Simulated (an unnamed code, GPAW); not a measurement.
# Optical response of NaAgS2 (model structure), part 2 of 3

Aim: the dielectric function of NaAgS2 (model structure), and the optical constants that follow from it. The cell was made here by substitution or stacking, whether or not such a phase is known. It was built so: All Cu replaced by Ag and O replaced by S in the C2/m structure of NaCuO2. The cell is first relaxed with the unnamed code.

GPAW 26.7.0; DFT, PBE, plane-wave PAW (GPAW data sets), scalar-relativistic, RPA, optical limit.

So far: Set-up; Relaxation.

### Step 3. Ground state

The self-consistent density comes first; it also tells whether there is a gap, which decides the occupations and the need for a Drude term.

This step: DFT, PBE, plane-wave PAW (GPAW data sets), scalar-relativistic, ground state (GPAW 26.7.0).

Contents of gs.py:

```python
from ase import Atoms
from ase.dft.bandgap import bandgap
from gpaw import GPAW, PW, FermiDirac

atoms = Atoms(['Ag', 'S', 'S', 'Na'],
              cell=[[4.43101670, -1.83387079, -0.22563652],
                    [4.43101670, 1.83387079, -0.22563652],
                    [-4.72626144, 0.00000000, 6.03803458]],
              scaled_positions=[[0.00000000, 0.00000000, 1.00000000],
                                [0.34683343, 0.34683343, 0.73055708],
                                [0.65316657, 0.65316657, 0.26944292],
                                [0.50000000, 0.50000000, 0.50000000]],
              pbc=[True, True, True])
atoms.calc = GPAW(mode=PW(450), xc='PBE', kpts={'size': (7, 7, 4), 'gamma': True},
                  occupations=FermiDirac(0.05), maxiter=150, txt='gs.txt')
print('energy (eV)', atoms.get_potential_energy())
print('Fermi level (eV)', atoms.calc.get_fermi_level())
print('valence electrons', atoms.calc.get_number_of_electrons())
print('gap (eV)', bandgap(atoms.calc, output=None)[0])
print('direct gap (eV)', bandgap(atoms.calc, direct=True, output=None)[0])
atoms.calc.write('gs.gpw')
```

Started as:

```bash
$ OMP_NUM_THREADS=1 python gs.py
```

Numbers of over 12 decimals in the logs are rounded to 6 here.

The program printed:

```text
__  _  _
 | _ |_)|_||  |
 |__||  | ||/\| - 26.7.0

Versions:
  Python: 3.12.14
  ASE:    3.29.0
  Numpy:  2.5.5
  Scipy:  1.18.1
  Libxc:  7.0.0

Input parameters:
  mode=PW(ecut=450.000000),
  kpts=MonkhorstPack(size=(7, 7, 4), gamma=True),
  maxiter=150,
  occupations=Occupations(name='fermi-dirac', width=0.05, fixmagmom=False),
  xc=XC(name='PBE')

Diagonalizing LCAO Hamiltonian
Converting LCAO to pw mode

       Ag

                  S

                        Na
                              S

Atoms  # Å, Bohr magnetons
|   | symbol |         x |         y |        z |    initial magnetic moments |
| 0 |     Ag | -4.726261 |  0.000000 | 6.038035 | ( 0.0000,  0.0000,  0.0000) |
| 1 |      S | -0.379154 |  0.000000 | 4.254612 | ( 0.0000,  0.0000,  0.0000) |
| 2 |      S |  4.514926 | -0.000000 | 1.332149 | ( 0.0000,  0.0000,  0.0000) |
| 3 |     Na |  2.067886 |  0.000000 | 2.793381 | ( 0.0000,  0.0000,  0.0000) |

Unit cell  # Å
| periodic |         x |         y |         z |  lengths |     angles |
|      yes |  4.431017 | -1.833871 | -0.225637 | 4.800823 | 127.294135 |
|      yes |  4.431017 |  1.833871 | -0.225637 | 4.800823 | 127.294135 |
|      yes | -4.726261 |  0.000000 |  6.038035 | 7.667816 |  44.914117 |

Number of symmetries: 4
Symmetry operations  # r_c * U_cc + t_c -> r_c
|   | kind |            matrix            |
| 0 |  E   |  1, 0, 0,  0, 1, 0,  0, 0, 1 |
| 1 |  σ   |  0, 1, 0,  1, 0, 0,  0, 0, 1 |
| 2 |  C2  |  0,-1, 0, -1, 0, 0,  0, 0,-1 |
| 3 |  i   | -1, 0, 0,  0,-1, 0,  0, 0,-1 |

BZ-sampling:
  Number of BZ points: 196
  Number of IBZ points: 60

  Monkhorst-Pack size: [7, 7, 4]
  Monkhorst-Pack shift: [0.0, 0.0, 0.125]

K-points  # in reciprocal-cell coordinates
|     |                                coordinates |     weight |
|   0 | (  0.00000000,   0.00000000,   0.00000000) | 0.00510204 |
|   1 | (  0.00000000,   0.00000000,   0.25000000) | 0.01020408 |
|   2 | (  0.00000000,   0.00000000,   0.50000000) | 0.00510204 |
|   3 | (  0.14285714,  -0.14285714,   0.00000000) | 0.01020408 |
|   4 | (  0.14285714,  -0.14285714,   0.25000000) | 0.02040816 |
|   5 | (  0.14285714,  -0.14285714,   0.50000000) | 0.01020408 |
|   6 | (  0.14285714,   0.00000000,  -0.25000000) | 0.02040816 |
|   7 | (  0.14285714,   0.00000000,   0.00000000) | 0.02040816 |
|   8 | (  0.14285714,   0.00000000,   0.25000000) | 0.02040816 |
|   9 | (  0.14285714,   0.00000000,   0.50000000) | 0.02040816 |
| ... |                                            |            |
|  59 | (  0.42857143,   0.42857143,   0.50000000) | 0.01020408 |

Plane wave coefficients: 2074
Cutoff: 450.000000 eV

Spin-components: 1 (collinear spins)
Bands:           26
Projectors:      21
Spin-degeneracy: 2
Datatype:        complex128

Parallelization:
  kpt:    1
  domain: 1
  band:   1

Density:
  Valence electrons: 36.0
  Components: 1
  Grid points: [24 24 40]
  Charge: 0.0  # |e|

Potential:
  Grid points: [24 24 40]

species:
  Ag:
    name:    Silver
    id:
    Z:       47.0
    valence: 17
    core:    30
    charge:  0.0  # [|e|]
    compensation charges:
      type: gauss
      rc: 0.40  # [Å]
      lmax: 2
    cutoffs:
      filter: 2.35  # [Å]
      core: 2.19  # [Å]
    projectors
    | kind |    occ | energy [eV] | rcut [Å] |
    |   5s |  1.000 |      -4.401 |    1.286 |
    |   4p |  6.000 |     -58.577 |    1.328 |
    |   5p |  0.000 |      -0.738 |    1.328 |
    |   4d | 10.000 |      -7.446 |    1.180 |
    |    s |        |      22.811 |    1.286 |
    |    d |        |      19.766 |    1.180 |

    Using partial waves for Ag as LCAO basis

  S:
    name:    Sulfur
    id:
    Z:       16.0
    valence: 6
    core:    10
    charge:  0.0  # [|e|]
    compensation charges:
      type: gauss
      rc: 0.24  # [Å]
      lmax: 2
    cutoffs:
      filter: 1.77  # [Å]
      core: 1.66  # [Å]
    projectors
    | kind |    occ | energy [eV] | rcut [Å] |
    |   3s |  2.000 |     -17.254 |    0.974 |
    |   3p |  4.000 |      -7.008 |    0.979 |
    |    s |        |       9.957 |    0.974 |
    |    p |        |      20.203 |    0.979 |
    |    d |        |       0.000 |    0.900 |

    Using partial waves for S as LCAO basis

  Na:
    name:    Sodium
    id:
    Z:       11.0
    valence: 7
    core:    4
    charge:  0.0  # [|e|]
    compensation charges:
      type: gauss
      rc: 0.37  # [Å]
      lmax: 2
    cutoffs:
      filter: 2.17  # [Å]
      core: 2.59  # [Å]
    projectors
    | kind |    occ | energy [eV] | rcut [Å] |
    |   3s |  1.000 |      -2.744 |    1.201 |
    |   2p |  6.000 |     -28.672 |    1.217 |
    |   3p |  0.000 |      -0.743 |    1.217 |
    |    s |        |      24.468 |    1.201 |
    |    d |        |       0.000 |    1.238 |

    Using partial waves for Na as LCAO basis

Reference energy: -170731.676646  # eV

eigensolver:
  PPCG
  Converge bands: occupied
  niter=2

density mixing:
  MSR1-Mixer
  Pratt-step length: 0.05
  Maximum mixing coefficient: 0.75
  Old densities: 10
  SVD Regularization: 0.005
  Good broyden scale: 1.0
  Trust region scale: 1.0
  Backstep threshold: 4.0
  History deletion threshold: 6.0
  Fourier metric: weight=20.0, sigma=0.015

occupation numbers:
  Fermi-Dirac:
    width: 0.0500  # eV

poisson solver:
  ecut: 3600.000000  # eV

xc functional:
  name: PBE with 2 nearest neighbor stencil

convergence criteria:
- Maximum [total energy] change in last 3 cyles: 0.0005 eV / valence electron
- Maximum integral of absolute [dens]ity change: 0.0001 electrons / valence electron
- Maximum integral of absolute [eigenst]ate change: 4e-08 eV^2 / valence electron
maximum number of iterations: 150

SCF iterations
|iter     |      energy | eigst |  dens |
|iter:   1||  -15.696874 | -0.26 |       |
|iter:   2||  -14.922958 | -1.87 | -1.11 |
|iter:   3||  -13.903040 | -1.50 | -1.20 |
|iter:   4||  -13.880072 | -3.11 | -1.58 |
|iter:   5||  -13.870760 | -3.25 | -1.77 |
|iter:   6||  -13.871118c| -4.59 | -2.51 |
|iter:   7||  -13.871172c| -5.77 | -3.14 |
|iter:   8||  -13.871185c| -6.67 | -3.67 |
|iter:   9||  -13.871186c| -7.82c| -4.26c|

Converged in 9 steps
Energy contributions relative to reference atoms: (reference = -170731.676646)

Energy contributions:
  Kinetic:           7.137332
  Coulomb:          -9.456029
  Zero:              0.285368
  External:          0.000000
  Xc:              -11.835720
  Entropy:          -0.004275
  Spinorbit:         0.000000
  ----------------------------
  Free energy:     -13.873324
  Extrapolated:    -13.871186

dipole moment: (-13.020914, 0.000000, -17.589156)  # |e|*Ang

Fermi level: 2.605
Eigenvalues  # (at kpt = [0.000, 0.000, 0.000])
| band index |      eig [eV] | occ [0-2] |
|          0 |       -53.082 |     2.000 |
|        ... |               |           |
|          9 |        -3.257 |     2.000 |
|         10 |        -1.735 |     2.000 |
|         11 |        -1.448 |     2.000 |
|         12 |        -1.410 |     2.000 |
|         13 |        -0.116 |     2.000 |
|         14 |         0.582 |     2.000 |
|         15 |         1.516 |     2.000 |
|         16 |         2.156 |     2.000 |
|         17 |         2.965 |     0.001 |
|         18 |         3.526 |     0.000 |
|         19 |         5.554 |     0.000 |
|         20 |         8.070 |     0.000 |
|         21 |         8.885 |     0.000 |
|         22 |         9.184 |     0.000 |
|         23 |        10.610 |     0.000 |
|         24 |        11.537 |     0.000 |
|         25 |        12.658 |     0.000 |

No gap
No difference between direct/indirect transitions

--- standard output ---
energy (eV) -13.871186
Fermi level (eV) 2.605151
valence electrons 36.0
gap (eV) 0.0
direct gap (eV) 0.0
```

This step gave:

- energy: -13.87 eV
- Fermi energy: 2.605 eV
- electrons: 36

There are states at the Fermi level within the smearing, so the occupations stay smeared and the carriers get a Drude term.

### Step 4. Bands for the response

The response needs many more empty bands than the density does.

This step: DFT, PBE, plane-wave PAW (GPAW data sets), scalar-relativistic, bands at fixed density (GPAW 26.7.0).

Contents of nscf.py:

```python
from ase.dft.bandgap import bandgap
from gpaw import GPAW, FermiDirac

calc = GPAW('gs.gpw').fixed_density(kpts={'size': (10, 10, 6), 'gamma': True}, nbands=69, convergence={'bands': 63},
                                    occupations=FermiDirac(0.05), txt='nscf.txt')
print('gap (eV)', bandgap(calc, output=None)[0])
print('direct gap (eV)', bandgap(calc, direct=True, output=None)[0])
print('top band over the Fermi level (eV)', min(calc.get_eigenvalues(kpt=k)[62] for k in range(len(calc.get_ibz_k_points()))) - calc.get_fermi_level())
calc.write('full.gpw', mode='all')
```

Started as:

```bash
$ OMP_NUM_THREADS=1 python nscf.py
```

The program printed:

```text
Diagonalizing LCAO Hamiltonian
Converting LCAO to pw mode
convergence criteria:
- Maximum integral of absolute [eigenst]ate change: 4e-08 eV^2 / valence electron
maximum number of iterations: 150

SCF iterations
|iter     |      energy | eigst |  dens |
|iter:   1||             | +3.46 |       |
|iter:   2||             | +2.23 |       |
|iter:   3||             | +0.98 |       |
|iter:   4||             | -0.19 |       |
|iter:   5||             | -1.05 |       |
|iter:   6||             | -1.79 |       |
|iter:   7||             | -2.47 |       |
|iter:   8||             | -3.18 |       |
|iter:   9||             | -3.88 |       |
|iter:  10||             | -4.64 |       |
|iter:  11||             | -5.36 |       |
|iter:  12||             | -5.89 |       |
|iter:  13||             | -6.36 |       |
|iter:  14||             | -6.76 |       |
|iter:  15||             | -7.14 |       |
|iter:  16||             | -7.43c|       |
SCF steps: 16
  __  _  _
 | _ |_)|_||  |
 |__||  | ||/\| - 26.7.0

Versions:
  Python: 3.12.14
  ASE:    3.29.0
  Numpy:  2.5.5
  Scipy:  1.18.1
  Libxc:  7.0.0

Input parameters:
  mode=PW(ecut=450.000000),
  convergence={'bands': 63},
  gpts=array([24, 24, 40]),
  kpts=MonkhorstPack(size=(10, 10, 6), gamma=True),
  maxiter=150,
  nbands=69,
  occupations=Occupations(name='fermi-dirac', width=0.05, fixmagmom=False),
  parallel={},
  xc=XC(name='PBE')

--- standard output ---
gap (eV) 0.0
direct gap (eV) 0.0
top band over the Fermi level (eV) 30.222914
```

(Part 2 of 3 ends here.)

[Machine, clock and banner lines and Python warnings are left out of the logs.]

[Logs are printed without paths, hosts, clocks, repeated set-up lines and the standing remarks that a program may print on its own settings, such as how far it seeks lower states.]

[Hosts, paths, dates, database ids (printed as entryN), source tags and the programs' standing remarks are cut or masked in the printed files.]
